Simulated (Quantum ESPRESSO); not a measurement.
# Angle-resolved view of bilayer H-MoS2, part 6 of 7

Wanted: the bands by layer, the work function or ionisation potential, and valence spectra of bilayer H-MoS2.

What experiments report for this system:
- Spin–orbit splitting, valence band splitting at K from A-B exciton separation: 0.15 eV (photoluminescence; CVD monolayers stacked into twisted bilayers on SiO2/Si; difference of A and B exciton PL peaks, not a direct band splitting; includes exciton binding differences). “Precise control of the interlayer twist angle in large scale MoS2 homostructures”, 2020, pmc:7195481.
- Band energy, splitting of the two upper valence bands at Gamma (interlayer coupling of S pz): 720 meV (static ARPES, 80 eV photons; epitaxial bilayer on Ag(111); 70 K; Bilayer supported on metallic Ag(111), not freestanding). “Momentum-resolved linear dichroism in bilayer MoS2”, 2019, arxiv:1910.01848.
- Band energy, lower valence subband at Gamma, binding energy against Fermi level (approximate): 1.9 eV (ARPES; MBE-grown, nominal 1.4 ML, bilayer growth on graphene/Ir(111); 20 K; Mixed-thickness sample (1.4 ML total coverage); relative to the substrate-dependent Fermi level). “Narrow photoluminescence peak of epitaxial MoS2 on graphene/Ir(111)”, 2018, arxiv:1809.01886.

Quantum ESPRESSO 7.5; DFT, PBEsol, plane waves, ultrasoft GBRV pseudopotentials, scalar-relativistic (the session's first sound run).

So far, gap on the k-mesh (eV): step 3 (relaxing the atoms) 0.912.

### 7. With spin–orbit coupling: self-consistent run

This step: DFT, PBEsol, plane waves, norm-conserving PseudoDojo pseudopotentials, with spin-orbit coupling (Quantum ESPRESSO 7.5).

Spin–orbit coupling splits and shifts levels of heavy atoms, so the bands are solved again with spinors.

Contents of scf.in:

```
&control
  calculation = 'scf'
  prefix = 'pes'
  outdir = './tmp'
  pseudo_dir = './pp'
  tprnfor = .true.
/
&system
  ibrav = 0
  nat = 6
  ntyp = 2
  ecutwfc = 80.0
  ecutrho = 320.0
  occupations = 'smearing'
  nbnd = 68
  smearing = 'fd'
  degauss = 0.00147
  noncolin = .true.
  lspinorb = .true.
/
&electrons
  conv_thr = 3.6e-08
  mixing_beta = 0.3
  electron_maxstep = 120
  mixing_mode = 'local-TF'
/
ATOMIC_SPECIES
S 32.0600 S.upf
Mo 95.9500 Mo.upf
CELL_PARAMETERS angstrom
 3.168999940 0.000000000 0.000000000
 -1.584499970 2.744433170 0.000000000
 0.000000000 0.000000000 24.292295430
ATOMIC_POSITIONS crystal
S 0.333333330 0.666666670 0.684242160
Mo 0.666666670 0.333333330 0.620724500
S 0.333333330 0.666666670 0.557213620
S 0.666666670 0.333333330 0.442786380
Mo 0.333333330 0.666666670 0.379275500
S 0.666666670 0.333333330 0.315757840
K_POINTS automatic
12 12 1 0 0 0
```

Command:

```
$ OMP_NUM_THREADS=1 mpirun -n 4 pw.x -nk 4 -in scf.in > scf.out
```

Output:

```text
[banner, memory and clock lines left out]
Program PWSCF v.7.5 starts

          URL

     Message from routine setup:
     using ibrav=0 with symmetry is DISCOURAGED, use correct ibrav instead

     G-vector sticks info

     bravais-lattice index     =            0
     lattice parameter (alat)  =       5.9885  a.u.
     unit-cell volume          =    1425.7391 (a.u.)^3
     number of atoms/cell      =            6
     number of atomic types    =            2
     number of electrons       =        52.00
     number of Kohn-Sham states=           68
     kinetic-energy cutoff     =      80.0000  Ry
     charge density cutoff     =     320.0000  Ry
     scf convergence threshold =      3.6E-08
     mixing beta               =       0.3000
     number of iterations used =            8  local-TF  mixing
     Exchange-correlation= PBESOL
                           (   1   4  10   8   0   0   0)
     Non magnetic calculation with spin-orbit

     celldm(1)=   5.988542  celldm(2)=   0.000000  celldm(3)=   0.000000
     celldm(4)=   0.000000  celldm(5)=   0.000000  celldm(6)=   0.000000

     crystal axes: (cart. coord. in units of alat)
               a(1) = (   1.000000   0.000000   0.000000 )
               a(2) = (  -0.500000   0.866025   0.000000 )
               a(3) = (   0.000000   0.000000   7.665603 )

     reciprocal axes: (cart. coord. in units 2 pi/alat)
               b(1) = (  1.000000  0.577351 -0.000000 )
               b(2) = (  0.000000  1.154701  0.000000 )
               b(3) = (  0.000000 -0.000000  0.130453 )

     PseudoPot. # 1 for S  read from file:
     ./pp/S.upf
     Pseudo is Norm-conserving + core correction, Zval =  6.0
     Generated using ONCVPSP code by D. R. Hamann
     Using radial grid of 1146 points, 10 beta functions with:
                l(1) =   0
                l(2) =   0
                l(3) =   1
                l(4) =   1
                l(5) =   1
                l(6) =   1
                l(7) =   2
                l(8) =   2
                l(9) =   2
               l(10) =   2

     PseudoPot. # 2 for Mo read from file:
     ./pp/Mo.upf
     Pseudo is Norm-conserving + core correction, Zval = 14.0
     Generated using ONCVPSP code by D. R. Hamann
     Using radial grid of 1640 points, 10 beta functions with:
                l(1) =   0
                l(2) =   0
                l(3) =   1
                l(4) =   1
                l(5) =   1
                l(6) =   1
                l(7) =   2
                l(8) =   2
                l(9) =   2
               l(10) =   2

     atomic species   valence    mass     pseudopotential
     S                 6.00    32.06000     S ( 1.00)
     Mo               14.00    95.95000     Mo( 1.00)

     12 Sym. Ops., with inversion, found

   Cartesian axes

     site n.     atom                  positions (alat units)
         1        S      tau(   1) = (  -0.0000000   0.5773500   5.2451288  )
         2        Mo     tau(   2) = (   0.5000000   0.2886750   4.7582276  )
         3        S      tau(   3) = (  -0.0000000   0.5773500   4.2713784  )
         4        S      tau(   4) = (   0.5000000   0.2886750   3.3942246  )
         5        Mo     tau(   5) = (  -0.0000000   0.5773500   2.9073754  )
         6        S      tau(   6) = (   0.5000000   0.2886750   2.4204742  )

     number of k points=    19  Fermi-Dirac smearing, width (Ry)=  0.0015
                       cart. coord. in units 2pi/alat
        k(    1) = (   0.0000000   0.0000000   0.0000000), wk =   0.0069444
        k(    2) = (   0.0000000   0.0962251   0.0000000), wk =   0.0416667
        k(    3) = (   0.0000000   0.1924502   0.0000000), wk =   0.0416667
        k(    4) = (   0.0000000   0.2886753   0.0000000), wk =   0.0416667
        k(    5) = (   0.0000000   0.3849004   0.0000000), wk =   0.0416667
        k(    6) = (   0.0000000   0.4811254   0.0000000), wk =   0.0416667
        k(    7) = (   0.0000000  -0.5773505   0.0000000), wk =   0.0208333
        k(    8) = (   0.0833333   0.1443376   0.0000000), wk =   0.0416667
        k(    9) = (   0.0833333   0.2405627   0.0000000), wk =   0.0833333
        k(   10) = (   0.0833333   0.3367878   0.0000000), wk =   0.0833333
        k(   11) = (   0.0833333   0.4330129   0.0000000), wk =   0.0833333
        k(   12) = (   0.0833333   0.5292380   0.0000000), wk =   0.0833333
        k(   13) = (   0.1666667   0.2886753   0.0000000), wk =   0.0416667
        k(   14) = (   0.1666667   0.3849004   0.0000000), wk =   0.0833333
        k(   15) = (   0.1666667   0.4811254   0.0000000), wk =   0.0833333
        k(   16) = (   0.1666667   0.5773505   0.0000000), wk =   0.0416667
        k(   17) = (   0.2500000   0.4330129   0.0000000), wk =   0.0416667
        k(   18) = (   0.2500000   0.5292380   0.0000000), wk =   0.0833333
        k(   19) = (   0.3333333   0.5773505   0.0000000), wk =   0.0138889

     Dense  grid:   137625 G-vectors     FFT dimensions: (  36,  36, 270)

     Initial potential from superposition of free atoms

     starting charge      51.9973, renormalised to      52.0000

     negative rho (up, down):  2.730E-05 0.000E+00
     Starting wfcs are   72 randomized atomic wfcs

     per-process dynamical memory:   420.5 Mb

     Self-consistent Calculation

     iteration #  1     ecut=    80.00 Ry     beta= 0.30
     Davidson diagonalization with overlap
     ethr =  1.00E-02,  avg # of iterations =  3.2

     total energy              =    -369.67592094 Ry
     estimated scf accuracy    <       0.80035291 Ry

     iteration #  2     ecut=    80.00 Ry     beta= 0.30
     Davidson diagonalization with overlap
     ethr =  1.54E-03,  avg # of iterations =  1.3

     total energy              =    -369.58924032 Ry
     estimated scf accuracy    <       0.33322554 Ry

     iteration #  3     ecut=    80.00 Ry     beta= 0.30
     Davidson diagonalization with overlap
     ethr =  6.41E-04,  avg # of iterations =  2.1

     total energy              =    -369.63998133 Ry
     estimated scf accuracy    <       0.03771102 Ry

     iteration #  4     ecut=    80.00 Ry     beta= 0.30
     Davidson diagonalization with overlap
     ethr =  7.25E-05,  avg # of iterations =  2.1

     total energy              =    -369.63710240 Ry
     estimated scf accuracy    <       0.02572090 Ry

     iteration #  5     ecut=    80.00 Ry     beta= 0.30
     Davidson diagonalization with overlap
     ethr =  4.95E-05,  avg # of iterations =  2.0

     total energy              =    -369.63868814 Ry
     estimated scf accuracy    <       0.00368791 Ry

[...]
iteration #  8     ecut=    80.00 Ry     beta= 0.30
     Davidson diagonalization with overlap
     ethr =  9.98E-07,  avg # of iterations =  2.3

     total energy              =    -369.63916532 Ry
     estimated scf accuracy    <       0.00107077 Ry

     iteration #  9     ecut=    80.00 Ry     beta= 0.30
     Davidson diagonalization with overlap
     ethr =  9.98E-07,  avg # of iterations =  2.0

     total energy              =    -369.63932428 Ry
     estimated scf accuracy    <       0.00012810 Ry

     iteration # 10     ecut=    80.00 Ry     beta= 0.30
     Davidson diagonalization with overlap
     ethr =  2.46E-07,  avg # of iterations =  2.0

     negative rho (up, down):  4.238E-05 0.000E+00

     total energy              =    -369.63935769 Ry
     estimated scf accuracy    <       0.00007131 Ry

     iteration # 11     ecut=    80.00 Ry     beta= 0.30
     Davidson diagonalization with overlap
     ethr =  1.37E-07,  avg # of iterations =  2.0

     negative rho (up, down):  5.852E-05 0.000E+00

     total energy              =    -369.63936976 Ry
     estimated scf accuracy    <       0.00002067 Ry

     iteration # 12     ecut=    80.00 Ry     beta= 0.30
     Davidson diagonalization with overlap
     ethr =  3.97E-08,  avg # of iterations =  2.0

     negative rho (up, down):  4.745E-05 0.000E+00

     total energy              =    -369.63938224 Ry
     estimated scf accuracy    <       0.00000444 Ry

     iteration # 13     ecut=    80.00 Ry     beta= 0.30
     Davidson diagonalization with overlap
     ethr =  8.55E-09,  avg # of iterations =  2.2

     negative rho (up, down):  3.077E-05 0.000E+00

     total energy              =    -369.63938284 Ry
     estimated scf accuracy    <       0.00000090 Ry

     iteration # 14     ecut=    80.00 Ry     beta= 0.30
     Davidson diagonalization with overlap
     ethr =  1.74E-09,  avg # of iterations =  1.1

     negative rho (up, down):  1.369E-05 0.000E+00

     total energy              =    -369.63938274 Ry
     estimated scf accuracy    <       0.00000053 Ry

     iteration # 15     ecut=    80.00 Ry     beta= 0.30
     Davidson diagonalization with overlap
     ethr =  1.02E-09,  avg # of iterations =  2.2

     negative rho (up, down):  2.314E-05 0.000E+00

     total energy              =    -369.63938289 Ry
     estimated scf accuracy    <       0.00000013 Ry

     iteration # 16     ecut=    80.00 Ry     beta= 0.30
     Davidson diagonalization with overlap
     ethr =  2.44E-10,  avg # of iterations =  2.0

     End of self-consistent calculation

          k = 0.0000 0.0000 0.0000 ( 17357 PWs)   bands (ev):

   -58.4674 -58.4674 -58.4674 -58.4674 -34.2405 -34.2405 -34.2405 -34.2405
   -31.8076 -31.8076 -31.8076 -31.8076 -31.6445 -31.6445 -31.6445 -31.6445
   -12.0980 -12.0980 -11.8624 -11.8624 -10.7382 -10.7382 -10.3854 -10.3854
    -3.9206  -3.9206  -3.1787  -3.1787  -0.5255  -0.5255  -0.5137  -0.5137
    -0.4654  -0.4654  -0.4491  -0.4491  -0.1453  -0.1453   0.6045   0.6045
     0.6473   0.6473   0.6884   0.6884   0.7322   0.7322   1.1603   1.1603
     2.1078   2.1078   2.9895   2.9895   4.9798   4.9798   5.0099   5.0099
     5.0552   5.0552   5.0910   5.0910   5.2895   5.2895   5.2954   5.2954
     5.4343   5.4343   5.4346   5.4346

          k = 0.0000 0.0962 0.0000 ( 17321 PWs)   bands (ev):

   -58.4647 -58.4647 -58.4647 -58.4647 -34.2478 -34.2478 -34.2478 -34.2478
   -31.8108 -31.8108 -31.8107 -31.8107 -31.6625 -31.6625 -31.6625 -31.6625
   -11.9918 -11.9918 -11.7572 -11.7572 -10.6905 -10.6905 -10.3487 -10.3487
    -3.8053  -3.8053  -3.0648  -3.0648  -0.7323  -0.7323  -0.7123  -0.7123
    -0.4675  -0.4675  -0.3792  -0.3792  -0.3624  -0.3624   0.1962   0.1962
     0.4811   0.4811   0.5224   0.5224   0.8782   0.8782   1.4172   1.4172
     2.0831   2.0831   2.7775   2.7775   4.9021   4.9021   4.9242   4.9242
     5.0918   5.0918   5.1055   5.1055   5.1550   5.1550   5.2437   5.2437
     5.2638   5.2638   5.3401   5.3401

          k = 0.0000 0.1925 0.0000 ( 17283 PWs)   bands (ev):

[...]
5.6253   5.6253   5.7278   5.7278

          k = 0.0000 0.2887 0.0000 ( 17263 PWs)   bands (ev):

[...]
6.0298   6.0298   6.2140   6.2140

          k = 0.0000 0.3849 0.0000 ( 17231 PWs)   bands (ev):

[...]
6.3129   6.3129   6.5790   6.5790

          k = 0.0000 0.4811 0.0000 ( 17190 PWs)   bands (ev):

[...]
6.4582   6.4582   6.7840   6.7840

          k = 0.0000-0.5774 0.0000 ( 17166 PWs)   bands (ev):

[...]
6.4985   6.4985   6.8474   6.8474

          k = 0.0833 0.1443 0.0000 ( 17313 PWs)   bands (ev):

[...]
5.5604   5.5604   5.6448   5.6448

          k = 0.0833 0.2406 0.0000 ( 17271 PWs)   bands (ev):

[...]
6.0160   6.0160   6.1940   6.1940

          k = 0.0833 0.3368 0.0000 ( 17262 PWs)   bands (ev):

[...]
6.3405   6.3405   6.6415   6.6415

          k = 0.0833 0.4330 0.0000 ( 17194 PWs)   bands (ev):

[...]
6.4180   6.4180   6.8421   6.8421

          k = 0.0833 0.5292 0.0000 ( 17184 PWs)   bands (ev):

[...]
6.4888   6.4888   6.7527   6.7527

          k = 0.1667 0.2887 0.0000 ( 17257 PWs)   bands (ev):

[...]
6.4132   6.4132   6.7294   6.7294

          k = 0.1667 0.3849 0.0000 ( 17241 PWs)   bands (ev):

[...]
6.5805   6.5805   7.0295   7.0295

          k = 0.1667 0.4811 0.0000 ( 17190 PWs)   bands (ev):

[...]
6.5736   6.5736   7.0550   7.0550

          k = 0.1667 0.5774 0.0000 ( 17182 PWs)   bands (ev):

[...]
6.5788   6.5788   6.9883   6.9883

          k = 0.2500 0.4330 0.0000 ( 17209 PWs)   bands (ev):

[...]
6.7538   6.7538   7.2076   7.2076

          k = 0.2500 0.5292 0.0000 ( 17193 PWs)   bands (ev):

[...]
6.9271   6.9271   7.2394   7.2394

          k = 0.3333 0.5774 0.0000 ( 17178 PWs)   bands (ev):

   -58.4216 -58.4216 -58.4216 -58.4216 -34.3834 -34.3834 -34.3568 -34.3568
   -31.9725 -31.9725 -31.9180 -31.9180 -31.8510 -31.8510 -31.8338 -31.8338
    -9.7919  -9.7919  -9.7289  -9.7289  -9.6667  -9.6667  -9.6571  -9.6571
    -3.4021  -3.4021  -3.2584  -3.2584  -2.5487  -2.5487  -2.5138  -2.5138
    -2.0616  -2.0616  -1.8429  -1.8429  -1.4671  -1.4671  -1.4429  -1.4429
    -0.7054  -0.7054  -0.6652  -0.6652   0.2070   0.2070   0.2352   0.2352
     2.0963   2.0963   2.2916   2.2916   3.8967   3.8967   3.8996   3.8996
     4.9494   4.9494   5.6813   5.6813   5.8137   5.8137   5.9418   5.9418
     7.1696   7.1696   7.2517   7.2517

     the Fermi energy is     3.4484 ev

!    total energy              =    -369.63938282 Ry
     estimated scf accuracy    <       0.00000002 Ry
     smearing contrib. (-TS)   =      -0.00000000 Ry
     internal energy E=F+TS    =    -369.63938282 Ry

     The total energy is F=E-TS. E is the sum of the following terms:
     one-electron contribution =   -2673.64357340 Ry
     hartree contribution      =    1343.61377140 Ry
     xc contribution           =     -66.33671663 Ry
     ewald contribution        =    1026.72713579 Ry

     convergence has been achieved in  16 iterations

     Forces acting on atoms (cartesian axes, Ry/au):

     atom    1 type  1   force =     0.00000000    0.00000000    0.00492499
     atom    2 type  2   force =     0.00000000    0.00000000    0.00318199
     atom    3 type  1   force =    -0.00000000   -0.00000000   -0.00131796
     atom    4 type  1   force =     0.00000000    0.00000000    0.00131796
     atom    5 type  2   force =     0.00000000    0.00000000   -0.00318199
     atom    6 type  1   force =    -0.00000000   -0.00000000   -0.00492499

     Total force =     0.008499     Total SCF correction =     0.000428

     XML data file, charge density, pseudopotentials, collected wavefunctions

                                        0.00s GPU  (     257 calls)
```

Wall time 2.7 min (4 MPI ranks of AMD EPYC 9R45, shared host).

Numbers from this step:

- free energy: -5029.2000 eV
- Fermi energy: 3.448 eV
- gap on the k-mesh: 0.9072 eV

### 8. With spin–orbit coupling: planar potential

pp.x writes the bare plus Hartree potential and average.x takes its planar mean, whose flat part in the vacuum is the vacuum level.

Contents of pp.in:

```
&inputpp
  prefix = 'pes'
  outdir = './tmp'
  filplot = 'v.dat'
  plot_num = 11
/
```

Contents of average.in:

```
1
v.dat
1.0
400
3
3.779
```

Command:

```
$ OMP_NUM_THREADS=1 pp.x -in pp.in > pp.out
$ OMP_NUM_THREADS=1 average.x < average.in > average.out
```

Output:

```text
[banner, memory and clock lines left out]
Program POST-PROC v.7.5 starts

          URL

     ./tmp/pes.save/

     IMPORTANT: XC functional enforced from input :
     Exchange-correlation= PBESOL
                           (   1   4  10   8   0   0   0)
     Any further DFT definition will be discarded
     Please, verify this is what you really want

     G-vector sticks info

     Calling punch_plot, plot_num =  11
     Writing data to file  v.dat
     Message from routine chdens:
     namelist plot not found or invalid, exiting
```

Wall time 2.4 s (1 MPI rank).

Numbers from this step:

- ionisation potential, upper face: 5.245 eV
- upper vacuum level less the lowest empty level (Kohn–Sham affinity): 4.337 eV
- ionisation potential, lower face: 5.245 eV

From the valence-band maximum. Planar mean, electrostatic potential against z:

```
z (Å)  planar mean, electrostatic potential (eV)
  0.0                                       5.24
  0.5                                       5.24
  1.0                                       5.24
  1.5                                       5.24
  2.0                                       5.24
  2.5                                       5.24
  3.0                                       5.24
  3.5                                       5.24
  4.0                                       5.24
  4.5                                       5.24
  5.0                                       5.23
  5.5                                       5.19
  6.0                                       4.98
  6.5                                       3.96
  7.0                                     -0.889
  7.5                                      -12.7
  8.0                                      -10.9
  8.5                                      -7.72
  9.0                                      -27.5
  9.5                                      -24.0
 10.0                                      -6.97
 10.5                                      -12.3
 11.0                                      -11.3
 11.5                                      0.252
 12.0                                       3.88
 12.5                                       3.11
 13.0                                      -3.81
 13.5                                      -14.3
 14.0                                      -8.56
 14.5                                      -10.8
 15.0                                      -31.8
 15.5                                      -17.2
 16.0                                      -6.80
 16.5                                      -14.0
 17.0                                      -7.90
 17.5                                       2.01
 18.0                                       4.58
 18.5                                       5.11
 19.0                                       5.22
 19.5                                       5.24
 20.0                                       5.24
 20.5                                       5.24
 21.0                                       5.24
 21.5                                       5.24
 22.0                                       5.24
 22.5                                       5.24
 23.0                                       5.24
 23.5                                       5.24
 24.0                                       5.24
```

(Part 6 of 7 ends here.)

[Logs are printed without paths, hosts, clocks, repeated set-up lines and the standing remarks that a program may print on its own settings, such as how far it seeks lower states.]

[Hosts, paths, dates, database ids (printed as entryN), source tags and the programs' standing remarks are cut or masked in the printed files.]

[Maps of the electrostatic potential energy from the unnamed code leave out the sawtooth potential of an applied field or a dipole correction, so their vacuum need not be flat; work functions include it.]
